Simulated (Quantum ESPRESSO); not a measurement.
# Monolayer GaS: surface electronic structure, part 7 of 9

Wanted: the bands by layer, the work function or ionisation potential, and valence spectra of monolayer GaS.

Quantum ESPRESSO 7.5; DFT, PBE, plane waves, ultrasoft GBRV pseudopotentials, scalar-relativistic (the session's first sound run).

So far. Step 2 (The crystal that the slab is cut from: self-consistent …): At this level the gap is 1.58 eV on the k-mesh of the self-consistent run, which can miss the band edges.

### 8. Projected DOS and spectra (continued)

Shapes are the site's partial DOS without matrix elements, which overweights lines from ligand s bands. Table of intensity by emission energy less the core level's binding energy, zero at the valence-band maximum; read off at these points; 7 of 10 lines; values in % of the unpolarised maximum:

| emission energy less the core level's binding energy (eV) | S K-beta | S K-beta, E along x | S K-beta, E along y | S K-beta, E along z | S L2,3 | Ga K-beta valence | Ga K-beta valence, E along x |
| --- | --- | --- | --- | --- | --- | --- | --- |
| -16.00 | 0.332 | 0.328 | 0.328 | 0.339 | 1.36 | 4.75 | 5.04 |
| -15.50 | 0.423 | 0.409 | 0.409 | 0.451 | 2.21 | 6.22 | 6.66 |
| -15.00 | 0.619 | 0.570 | 0.570 | 0.718 | 4.83 | 8.42 | 9.10 |
| -14.50 | 1.10 | 0.976 | 0.976 | 1.35 | 19.0 | 11.3 | 12.2 |
| -14.00 | 1.60 | 1.58 | 1.58 | 1.65 | 23.4 | 14.2 | 15.2 |
| -13.50 | 1.34 | 1.39 | 1.39 | 1.25 | 15.1 | 17.5 | 18.4 |
| -13.00 | 1.28 | 1.35 | 1.35 | 1.15 | 32.3 | 22.3 | 23.7 |
| -12.50 | 1.50 | 1.67 | 1.67 | 1.16 | 51.9 | 28.0 | 30.8 |
| -12.00 | 1.59 | 1.81 | 1.81 | 1.14 | 77.0 | 31.9 | 37.0 |
| -11.50 | 1.35 | 1.51 | 1.51 | 1.02 | 95.0 | 30.7 | 36.8 |
| -11.00 | 1.01 | 1.11 | 1.11 | 0.817 | 27.6 | 24.3 | 29.2 |
| -10.50 | 0.930 | 1.02 | 1.02 | 0.750 | 7.28 | 17.6 | 20.5 |
| -10.00 | 0.998 | 1.10 | 1.10 | 0.788 | 3.49 | 13.3 | 14.7 |
| -9.50 | 1.16 | 1.29 | 1.29 | 0.881 | 2.11 | 11.1 | 11.5 |
| -9.00 | 1.41 | 1.61 | 1.61 | 1.02 | 1.45 | 10.3 | 9.96 |
| -8.50 | 1.84 | 2.14 | 2.14 | 1.23 | 1.09 | 10.6 | 9.52 |
| -8.00 | 2.60 | 3.12 | 3.12 | 1.55 | 0.893 | 12.1 | 10.0 |
| -7.50 | 4.26 | 5.34 | 5.34 | 2.10 | 0.836 | 14.9 | 11.5 |
| -7.00 | 9.14 | 12.1 | 12.1 | 3.28 | 1.18 | 20.0 | 14.3 |
| -6.50 | 18.3 | 24.2 | 24.2 | 6.45 | 4.08 | 27.6 | 17.9 |
| -6.00 | 24.8 | 30.6 | 30.6 | 13.1 | 11.4 | 35.6 | 21.6 |
| -5.74 | 26.9 | 33.3 | 33.3 | 13.9 | 12.0 | 38.2 | 23.5 |
| -5.50 | 24.9 | 31.7 | 31.7 | 11.4 | 6.44 | 39.3 | 25.4 |
| -5.00 | 18.6 | 23.7 | 23.7 | 8.57 | 3.41 | 40.6 | 30.8 |
| -4.50 | 18.1 | 21.5 | 21.5 | 11.3 | 3.44 | 46.3 | 41.0 |
| -4.00 | 25.7 | 28.1 | 28.1 | 21.0 | 3.22 | 60.2 | 58.1 |
| -3.50 | 46.4 | 45.0 | 45.0 | 49.3 | 6.10 | 79.4 | 78.9 |
| -3.00 | 58.4 | 55.6 | 55.6 | 64.3 | 4.25 | 93.5 | 94.7 |
| -2.50 | 74.4 | 67.9 | 67.9 | 87.6 | 3.07 | 99.3 | 103 |
| -2.00 | 99.4 | 84.4 | 84.4 | 130 | 4.49 | 99.1 | 101 |
| -1.50 | 82.1 | 74.7 | 74.7 | 96.8 | 2.71 | 93.5 | 85.1 |
| -1.00 | 57.7 | 57.4 | 57.4 | 58.3 | 1.76 | 83.6 | 62.7 |
| -0.50 | 38.3 | 27.9 | 27.9 | 59.1 | 1.21 | 68.5 | 42.3 |
| 0.00 | 28.4 | 12.5 | 12.5 | 60.1 | 0.703 | 50.9 | 27.8 |
| 0.50 | 11.1 | 6.05 | 6.05 | 21.2 | 0.142 | 34.2 | 18.8 |
| 1.00 | 5.31 | 3.65 | 3.65 | 8.62 | 0.111 | 22.6 | 13.4 |

Window up to 6.5 eV. Shell moments, by row:

| element | shell | occupied states an atom | centre of occupied part (eV) | rms width of occupied part (eV) | centre up to the window's top (eV) | rms width up to the window's top (eV) |
| --- | --- | --- | --- | --- | --- | --- |
| S | 3s | 1.697 | -11.23 | 2.916 | -9.599 | 5.54 |
| S | 3p | 4.4 | -2.743 | 2.049 | -1.318 | 3.422 |
| Ga | 4p | 1.773 | -4.345 | 4.031 | 0.7129 | 5.421 |
| Ga | 3d | 9.988 | -13.88 | 0.7188 | -13.87 | 0.8475 |
| Ga | 4s | 1.089 | -6.157 | 3.311 | -2.142 | 5.603 |

Table of broadened DOS, unweighted empty DOS by E, zero at the valence-band maximum; read off at these points:

| E (eV) | broadened DOS, unweighted empty DOS (states/eV/cell) |
| --- | --- |
| -0.94 | 0 |
| -0.64 | 0 |
| -0.34 | 0 |
| -0.04 | 0 |
| 0.06 | 0 |
| 0.36 | 0 |
| 0.66 | 0 |
| 0.96 | 0 |
| 1.36 | 0 |
| 1.66 | 6.0e-5 |
| 1.96 | 0.00576 |
| 2.26 | 0.126 |
| 2.66 | 1.25 |
| 2.96 | 2.40 |
| 3.26 | 2.62 |
| 3.56 | 2.73 |
| 3.66 | 2.81 |
| 3.96 | 2.18 |
| 4.26 | 0.779 |
| 4.56 | 0.834 |
| 4.86 | 2.49 |
| 5.26 | 3.36 |
| 5.56 | 4.07 |
| 5.86 | 4.79 |

Recipe: projected DOS times atomic cross section and asymmetry factor (unpolarised light, 54.7° from the beam), occupied states only, a Lorentzian width of 0.05 eV growing by 0.03 eV per eV of binding energy, and a resolution of 0.3 eV. Each atom is damped by exp[−depth/(λ cos θ)], θ = 60° from the normal, λ from the universal curve. Curves are cut 10 eV under the photon energy, above any shell that the free atom's threshold puts out of reach, or at the lower edge of the window: 10.5 eV at 21.2 eV, 16.2 eV at 100 eV, 16.2 eV at 150 eV, 16.2 eV at 1486.7 eV and 16.2 eV at 9251.7 eV. Matrix elements of the solid and inelastic losses aren't modelled, nor non-dipole terms, which matter above 3 keV.

How the area divides among the shells (%):

| shell | 21.2 eV | 100 eV | 150 eV | 1486.7 eV | 9251.7 eV |
| --- | --- | --- | --- | --- | --- |
| S 3s | 0.0 | 2.8 | 2.1 | 9.1 | 37.1 |
| S 3p | 90.7 | 7.9 | 5.9 | 6.2 | 4.8 |
| Ga 4p | 9.2 | 0.2 | 0.2 | 2.0 | 4.8 |
| Ga 3d | 0.0 | 88.7 | 91.4 | 79.3 | 25.7 |
| Ga 4s | 0.1 | 0.5 | 0.4 | 3.4 | 27.6 |

Cross sections used, in Mb an electron:

| shell | 21.2 eV | 100 eV | 150 eV | 1486.7 eV | 9251.7 eV |
| --- | --- | --- | --- | --- | --- |
| S 3s | - | 0.12 | 0.067 | 9.8e-4 | 1.0e-5 |
| S 3p | 1.1 | 0.13 | 0.071 | 2.5e-4 | 5.0e-7 |
| Ga 4p | 0.35 | 0.0097 | 0.0076 | 2.1e-4 | 1.3e-6 |
| Ga 3d | - | 0.81 | 0.57 | 0.0015 | 1.2e-6 |
| Ga 4s | 0.0091 | 0.038 | 0.022 | 5.8e-4 | 1.2e-5 |

### 9. Bands by layer

The bands are solved at chosen points on the fixed potential, and their plane-wave coefficients give each state's share by layer.

Input file bands.in:

```
&control
  calculation = 'bands'
  prefix = 'pes'
  outdir = './tmp'
  pseudo_dir = './pp'
  verbosity = 'high'
/
&system
  ibrav = 0
  nat = 4
  ntyp = 2
  ecutwfc = 40.0
  ecutrho = 200.0
  occupations = 'smearing'
  nbnd = 33
  smearing = 'fd'
  degauss = 0.00147
/
&electrons
  conv_thr = 4e-09
  mixing_beta = 0.3
  electron_maxstep = 120
  mixing_mode = 'local-TF'
  diago_full_acc = .true.
/
ATOMIC_SPECIES
S 32.0600 s_pbe_v1.4.uspp.F.UPF
Ga 69.7230 ga_pbe_v1.4.uspp.F.UPF
CELL_PARAMETERS angstrom
 3.584067410 0.000000000 0.000000000
 -1.792033710 3.103893430 0.000000000
 0.000000000 0.000000000 19.650000000
ATOMIC_POSITIONS crystal
S 0.666666670 0.333333330 0.618352470
Ga 0.333333330 0.666666670 0.562423540
Ga 0.333333330 0.666666670 0.437576460
S 0.666666670 0.333333330 0.381647530
K_POINTS crystal
48
 0.33333333 0.33333333 0.00000000 1
 0.31666667 0.31666667 0.00000000 1
 0.30000000 0.30000000 0.00000000 1
 0.28333333 0.28333333 0.00000000 1
 0.26666667 0.26666667 0.00000000 1
 0.25000000 0.25000000 0.00000000 1
 ! [... 40 more points ...]
 0.36666667 0.26666667 0.00000000 1
 0.35000000 0.30000000 0.00000000 1
```

Started as:

```bash
$ OMP_NUM_THREADS=1 mpirun -n 8 pw.x -nk 8 -in bands.in > bands.out
```

The log of the run:

```text
[banner, memory and clock lines left out]
Program PWSCF v.7.5 starts

          URL

     Atomic positions and unit cell read from directory:
     ./tmp/pes.save/

     Message from routine setup:
     using ibrav=0 with symmetry is DISCOURAGED, use correct ibrav instead

     G-vector sticks info

     bravais-lattice index     =            0
     lattice parameter (alat)  =       6.7729  a.u.
     unit-cell volume          =    1475.1702 (a.u.)^3
     number of atoms/cell      =            4
     number of atomic types    =            2
     number of electrons       =        50.00
     number of Kohn-Sham states=           33
     kinetic-energy cutoff     =      40.0000  Ry
     charge density cutoff     =     200.0000  Ry
     Exchange-correlation=  SLA  PW   PBX  PBC
                           (   1   4   3   4   0   0   0)

     celldm(1)=   6.772906  celldm(2)=   0.000000  celldm(3)=   0.000000
     celldm(4)=   0.000000  celldm(5)=   0.000000  celldm(6)=   0.000000

     crystal axes: (cart. coord. in units of alat)
               a(1) = (   1.000000   0.000000   0.000000 )
               a(2) = (  -0.500000   0.866025   0.000000 )
               a(3) = (   0.000000   0.000000   5.482598 )

     reciprocal axes: (cart. coord. in units 2 pi/alat)
               b(1) = (  1.000000  0.577350 -0.000000 )
               b(2) = (  0.000000  1.154701  0.000000 )
               b(3) = (  0.000000 -0.000000  0.182395 )

     PseudoPot. # 1 for S  read from file:
     ./pp/s_pbe_v1.4.uspp.F.UPF
     Pseudo is Ultrasoft + core correction, Zval =  6.0
     Generated by new atomic code, or converted to UPF format
     Using radial grid of  907 points,  6 beta functions with:
                l(1) =   0
                l(2) =   0
                l(3) =   1
                l(4) =   1
                l(5) =   2
                l(6) =   2
     Q(r) pseudized with  8 coefficients,  rinner =    1.300   1.300   1.300
                                                       1.300   1.300

     PseudoPot. # 2 for Ga read from file:
     ./pp/ga_pbe_v1.4.uspp.F.UPF
     Pseudo is Ultrasoft + core correction, Zval = 19.0
     Generated by new atomic code, or converted to UPF format
     Using radial grid of  871 points,  6 beta functions with:
                l(1) =   0
                l(2) =   0
                l(3) =   1
                l(4) =   1
                l(5) =   2
                l(6) =   2
     Q(r) pseudized with  8 coefficients,  rinner =    1.250   1.250   1.250
                                                       1.250   1.250

     atomic species   valence    mass     pseudopotential
     S                 6.00    32.06000     S ( 1.00)
     Ga               19.00    69.72300     Ga( 1.00)

     12 Sym. Ops. (no inversion) found

                                    s                        frac. trans.

      isym =  1     identity

 cryst.   s( 1) = (     1          0          0      )
                  (     0          1          0      )
                  (     0          0          1      )

 cart.    s( 1) = (  1.0000000 -0.0000000  0.0000000 )
                  (  0.0000000  1.0000000  0.0000000 )
                  (  0.0000000  0.0000000  1.0000000 )

      isym =  2     180 deg rotation - cart. axis [0,1,0]

 cryst.   s( 2) = (    -1          0          0      )
                  (     1          1          0      )
                  (     0          0         -1      )

 cart.    s( 2) = ( -1.0000000 -0.0000000  0.0000000 )
                  (  0.0000000  1.0000000  0.0000000 )
                  (  0.0000000  0.0000000 -1.0000000 )

      isym =  3     120 deg rotation - cryst. axis [0,0,1]

 cryst.   s( 3) = (     0          1          0      )
                  (    -1         -1          0      )
                  (     0          0          1      )

 cart.    s( 3) = ( -0.5000000 -0.8660254  0.0000000 )
                  (  0.8660254 -0.5000000  0.0000000 )
                  (  0.0000000  0.0000000  1.0000000 )

      isym =  4     120 deg rotation - cryst. axis [0,0,-1]

 cryst.   s( 4) = (    -1         -1          0      )
                  (     1          0          0      )
                  (     0          0          1      )

 cart.    s( 4) = ( -0.5000000  0.8660254  0.0000000 )
                  ( -0.8660254 -0.5000000  0.0000000 )
                  (  0.0000000  0.0000000  1.0000000 )

      isym =  5     180 deg rotation - cryst. axis [1,-1,0]

 cryst.   s( 5) = (     0         -1          0      )
[...]
cart.    s( 5) = (  0.5000000 -0.8660254  0.0000000 )
[...]
isym =  6     180 deg rotation - cryst. axis [2,1,0]

 cryst.   s( 6) = (     1          1          0      )
[...]
cart.    s( 6) = (  0.5000000  0.8660254  0.0000000 )
[...]
isym =  7     inv. 180 deg rotation - cart. axis [0,0,1]

 cryst.   s( 7) = (     1          0          0      )
[...]
cart.    s( 7) = (  1.0000000 -0.0000000  0.0000000 )
[...]
isym =  8     inv. 180 deg rotation - cart. axis [1,0,0]

 cryst.   s( 8) = (    -1          0          0      )
[...]
cart.    s( 8) = ( -1.0000000 -0.0000000  0.0000000 )
[...]
isym =  9     inv.  60 deg rotation - cryst. axis [0,0,1]

 cryst.   s( 9) = (    -1         -1          0      )
[...]
cart.    s( 9) = ( -0.5000000  0.8660254  0.0000000 )
[...]
isym = 10     inv.  60 deg rotation - cryst. axis [0,0,-1]

 cryst.   s(10) = (     0          1          0      )
[...]
cart.    s(10) = ( -0.5000000 -0.8660254  0.0000000 )
[...]
isym = 11     inv. 180 deg rotation - cryst. axis [0,1,0]

 cryst.   s(11) = (     1          1          0      )
                  (     0         -1          0      )
                  (     0          0          1      )

 cart.    s(11) = (  0.5000000  0.8660254  0.0000000 )
                  (  0.8660254 -0.5000000  0.0000000 )
                  (  0.0000000  0.0000000  1.0000000 )

      isym = 12     inv. 180 deg rotation - cryst. axis [1,1,0]

 cryst.   s(12) = (     0         -1          0      )
                  (    -1          0          0      )
                  (     0          0          1      )

 cart.    s(12) = (  0.5000000 -0.8660254  0.0000000 )
                  ( -0.8660254 -0.5000000  0.0000000 )
                  (  0.0000000  0.0000000  1.0000000 )

   Cartesian axes

     site n.     atom                  positions (alat units)
         1        S      tau(   1) = (   0.5000000   0.2886751   3.3901779  )
[...]
3        Ga     tau(   3) = (  0.3333333  0.6666667  0.4375765  )
         4        S      tau(   4) = (  0.6666667  0.3333333  0.3816475  )

     number of k points=    48  Fermi-Dirac smearing, width (Ry)=  0.0015
                       cart. coord. in units 2pi/alat
        k(    1) = (   0.3333333   0.5773503   0.0000000), wk =   0.0416667
        k(    2) = (   0.3166667   0.5484828   0.0000000), wk =   0.0416667
        k(    3) = (   0.3000000   0.5196152   0.0000000), wk =   0.0416667
        k(    4) = (   0.2833333   0.4907477   0.0000000), wk =   0.0416667
        k(    5) = (   0.2666667   0.4618802   0.0000000), wk =   0.0416667
        k(    6) = (   0.2500000   0.4330127   0.0000000), wk =   0.0416667
        k(    7) = (   0.2333333   0.4041452   0.0000000), wk =   0.0416667
        k(    8) = (   0.2166667   0.3752777   0.0000000), wk =   0.0416667
        k(    9) = (   0.2000000   0.3464102   0.0000000), wk =   0.0416667
        k(   10) = (   0.1833333   0.3175426   0.0000000), wk =   0.0416667
        k(   11) = (   0.1666667   0.2886751   0.0000000), wk =   0.0416667
        k(   12) = (   0.1500000   0.2598076   0.0000000), wk =   0.0416667
        k(   13) = (   0.1333333   0.2309401   0.0000000), wk =   0.0416667
        k(   14) = (   0.1166667   0.2020726   0.0000000), wk =   0.0416667
        k(   15) = (   0.1000000   0.1732051   0.0000000), wk =   0.0416667
        k(   16) = (   0.0833333   0.1443376   0.0000000), wk =   0.0416667
[...]
cryst. coord.
[...]
k(   41) = (   0.4666667   0.0666667   0.0000000), wk =   0.0416667
        k(   42) = (   0.4500000   0.1000000   0.0000000), wk =   0.0416667
        k(   43) = (   0.4333333   0.1333333   0.0000000), wk =   0.0416667
        k(   44) = (   0.4166667   0.1666667   0.0000000), wk =   0.0416667
        k(   45) = (   0.4000000   0.2000000   0.0000000), wk =   0.0416667
        k(   46) = (   0.3833333   0.2333333   0.0000000), wk =   0.0416667
        k(   47) = (   0.3666667   0.2666667   0.0000000), wk =   0.0416667
        k(   48) = (   0.3500000   0.3000000   0.0000000), wk =   0.0416667

     Dense  grid:    70463 G-vectors     FFT dimensions: (  32,  32, 180)

     Smooth grid:    50579 G-vectors     FFT dimensions: (  27,  27, 150)

     Dynamical RAM for                 wfc:       3.17 MB

     Dynamical RAM for     wfc (w. buffer):       3.17 MB

     Dynamical RAM for           str. fact:       2.15 MB

     Dynamical RAM for           local pot:       0.00 MB

     Dynamical RAM for          nlocal pot:       6.92 MB

     Dynamical RAM for                qrad:       2.27 MB

     Dynamical RAM for          rho,v,vnew:       7.44 MB

     Dynamical RAM for           G-vectors:       4.42 MB

     Dynamical RAM for          h,s,v(r/c):       0.20 MB

     Dynamical RAM for          <psi|beta>:       0.04 MB

     Dynamical RAM for                 psi:       6.35 MB

     Dynamical RAM for                hpsi:       6.35 MB

     Dynamical RAM for                spsi:       6.35 MB

     Dynamical RAM for      wfcinit/wfcrot:       6.37 MB

     Dynamical RAM for           addusdens:      26.21 MB

     The potential is recalculated from file :
     ./tmp/pes.save/charge-density

     negative rho (up, down):  3.275E-04 0.000E+00
     Starting wfcs are   32 randomized atomic wfcs +    1 random wfcs

     Band Structure Calculation
     Davidson diagonalization with overlap

     Computing kpt #:     1  of     6 on this pool

     Computing kpt #:     2  of     6 on this pool

     Computing kpt #:     3  of     6 on this pool

     Computing kpt #:     4  of     6 on this pool

     Computing kpt #:     5  of     6 on this pool

     Computing kpt #:     6  of     6 on this pool

     ethr =  8.00E-12,  avg # of iterations = 61.2

     End of band structure calculation

          k = 0.3333 0.5774 0.0000 (  6333 PWs)   bands (ev):

   -94.8963 -94.8963 -94.8953 -94.8953 -94.8579 -94.8435 -15.6605 -15.5946
   -15.4393 -15.3891 -15.3020 -15.2720 -15.2642 -15.1857 -15.1757 -15.0274
   -12.6879 -12.5886  -7.8705  -7.0010  -5.4437  -5.0542  -3.5174  -2.8953
    -2.6829   1.4001   2.5435   3.6482   4.4378   6.0089   6.9813   7.4277
     7.5417

          k = 0.3167 0.5485 0.0000 (  6331 PWs)   bands (ev):

   -94.8963 -94.8963 -94.8953 -94.8953 -94.8579 -94.8435 -15.6603 -15.5943
   -15.4394 -15.3887 -15.3027 -15.2714 -15.2642 -15.1868 -15.1747 -15.0276
   -12.6987 -12.5981  -7.8690  -7.0000  -5.4124  -5.0217  -3.5529  -2.9025
    -2.6543   1.4222   2.5346   3.6416   4.4583   5.9405   6.9080   7.4071
     7.5628

          k = 0.3000 0.5196 0.0000 (  6319 PWs)   bands (ev):

   -94.8963 -94.8963 -94.8953 -94.8952 -94.8579 -94.8435 -15.6596 -15.5931
   -15.4397 -15.3876 -15.3044 -15.2699 -15.2644 -15.1890 -15.1724 -15.0283
   -12.7334 -12.6286  -7.8573  -6.9875  -5.3233  -4.9313  -3.6558  -2.9253
    -2.5692   1.4867   2.5170   3.6189   4.5126   5.7919   6.7828   7.2961
     7.3602

          k = 0.2833 0.4907 0.0000 (  6315 PWs)   bands (ev):

   -94.8963 -94.8962 -94.8953 -94.8951 -94.8579 -94.8435 -15.6580 -15.5909
   -15.4402 -15.3860 -15.3064 -15.2683 -15.2648 -15.1915 -15.1699 -15.0295
   -12.7940 -12.6818  -7.8256  -6.9500  -5.1859  -4.7950  -3.8044  -2.9648
    -2.4439   1.5880   2.5038   3.5799   4.5847   5.6211   6.6666   6.9569
     7.3004

          k = 0.2667 0.4619 0.0000 (  6307 PWs)   bands (ev):

[...]
7.2072

          k = 0.2500 0.4330 0.0000 (  6297 PWs)   bands (ev):

[...]
7.0012

          k = 0.2333 0.4041 0.0000 (  6295 PWs)   bands (ev):

[...]
6.7811

          k = 0.2167 0.3753 0.0000 (  6305 PWs)   bands (ev):

[...]
6.8008

          k = 0.2000 0.3464 0.0000 (  6293 PWs)   bands (ev):

[...]
6.5988

          k = 0.1833 0.3175 0.0000 (  6295 PWs)   bands (ev):

[...]
6.3164

          k = 0.1667 0.2887 0.0000 (  6297 PWs)   bands (ev):

[...]
6.0592

          k = 0.1500 0.2598 0.0000 (  6297 PWs)   bands (ev):

[...]
5.8325

          k = 0.1333 0.2309 0.0000 (  6289 PWs)   bands (ev):

[...]
5.6505

          k = 0.1167 0.2021 0.0000 (  6281 PWs)   bands (ev):

[...]
5.5661

          k = 0.1000 0.1732 0.0000 (  6271 PWs)   bands (ev):

[...]
5.5925

          k = 0.0833 0.1443 0.0000 (  6269 PWs)   bands (ev):

[...]
5.6208

[...]
k = 0.4667 0.3464 0.0000 (  6330 PWs)   bands (ev):

[...]
7.7718

          k = 0.4500 0.3753 0.0000 (  6324 PWs)   bands (ev):

[...]
7.8347

          k = 0.4333 0.4041 0.0000 (  6326 PWs)   bands (ev):

[...]
7.9140

          k = 0.4167 0.4330 0.0000 (  6318 PWs)   bands (ev):

[...]
8.0005

          k = 0.4000 0.4619 0.0000 (  6311 PWs)   bands (ev):

[...]
8.0344

          k = 0.3833 0.4907 0.0000 (  6299 PWs)   bands (ev):

[...]
7.9606

          k = 0.3667 0.5196 0.0000 (  6313 PWs)   bands (ev):

   -94.8964 -94.8962 -94.8954 -94.8951 -94.8578 -94.8435 -15.6604 -15.5938
   -15.4396 -15.3874 -15.3051 -15.2689 -15.2639 -15.1896 -15.1720 -15.0279
   -12.7220 -12.6188  -7.8827  -7.0193  -5.3135  -4.9127  -3.6126  -2.9184
    -2.6180   1.4792   2.4873   3.6403   4.5032   5.6416   6.5014   7.3243
     7.7595

          k = 0.3500 0.5485 0.0000 (  6327 PWs)   bands (ev):

   -94.8963 -94.8963 -94.8954 -94.8952 -94.8579 -94.8435 -15.6604 -15.5944
   -15.4394 -15.3887 -15.3028 -15.2712 -15.2641 -15.1869 -15.1746 -15.0276
   -12.6972 -12.5969  -7.8724  -7.0042  -5.4110  -5.0191  -3.5464  -2.9016
    -2.6616   1.4213   2.5307   3.6443   4.4578   5.9162   6.8467   7.4023
     7.5921

     XML data file, pseudopotentials, collected wavefunctions

                                        0.00s GPU  (     446 calls)
```

It took 23 s on 8 MPI ranks of Arm Neoverse V2, shared host.

A(k,E), total over k along the path and E. Zero: valence-band maximum.

Values in eV⁻¹, 12 rows by 16 columns, each cell a mean:
```
1.0 0.9 0.9 1.1 1.2 1.5 1.9 1.8 1.3 1.3 1.8 1.7 1.4 2.2 1.4 1.0
0.9 1.0 1.2 1.7 1.7 1.1 0.9 1.0 1.1 0.6 0.2 0.3 0.6 0.3 0.5 0.9
0.9 1.0 0.9 0.3 0.3 0.9 0.8 0.9 0.8 1.4 1.6 1.3 1.1 1.6 1.4 0.9
0.2 0.1 0.1 0.0 0.1 0.1 0.4 0.2 0.1 0.1 0.2 0.7 0.8 0.3 0.1 0.2
0.0 0.0 0.0 0.1 0.1 0.1 0.1 0.1 0.1 0.1 0.1 0.1 0.1 0.0 0.0 0.0
0.0 0.1 0.3 0.8 0.9 1.0 1.0 1.0 0.9 0.9 0.4 0.1 0.1 0.1 0.1 0.0
0.7 1.0 0.8 0.3 1.0 2.5 3.6 3.2 1.8 0.9 0.8 1.0 0.9 0.9 0.8 0.6
1.9 1.1 1.1 2.3 2.2 1.3 0.2 0.6 1.7 1.8 2.5 2.7 2.8 2.0 1.4 2.0
0.4 1.5 2.4 1.4 1.0 0.6 0.5 0.6 0.7 1.2 0.5 0.8 1.1 1.8 1.5 0.4
1.7 1.3 0.3 0.7 0.8 0.5 0.5 0.5 0.7 1.0 0.8 0.4 0.1 0.2 1.1 1.7
0.2 0.2 0.8 0.5 0.1 0.1 0.1 0.1 0.1 0.2 0.8 0.2 0.1 0.1 0.1 0.2
1.0 1.0 1.0 0.9 0.9 0.9 0.9 0.9 0.9 0.9 0.9 1.0 0.9 0.9 0.9 0.9
```
Columns: k along the path (Å⁻¹) from 0 to 2.77; rows upwards: E (eV) from -6.22 to 5.58.

(Continued in part 8 of 9.)

[Logs are printed without paths, hosts, clocks, repeated set-up lines and the standing remarks that a program may print on its own settings, such as how far it seeks lower states.]

[Hosts, paths, dates, database ids (printed as entryN), source tags and the programs' standing remarks are cut or masked in the printed files.]

[Maps of the electrostatic potential energy from the unnamed code leave out the sawtooth potential of an applied field or a dipole correction, so their vacuum need not be flat; work functions include it.]
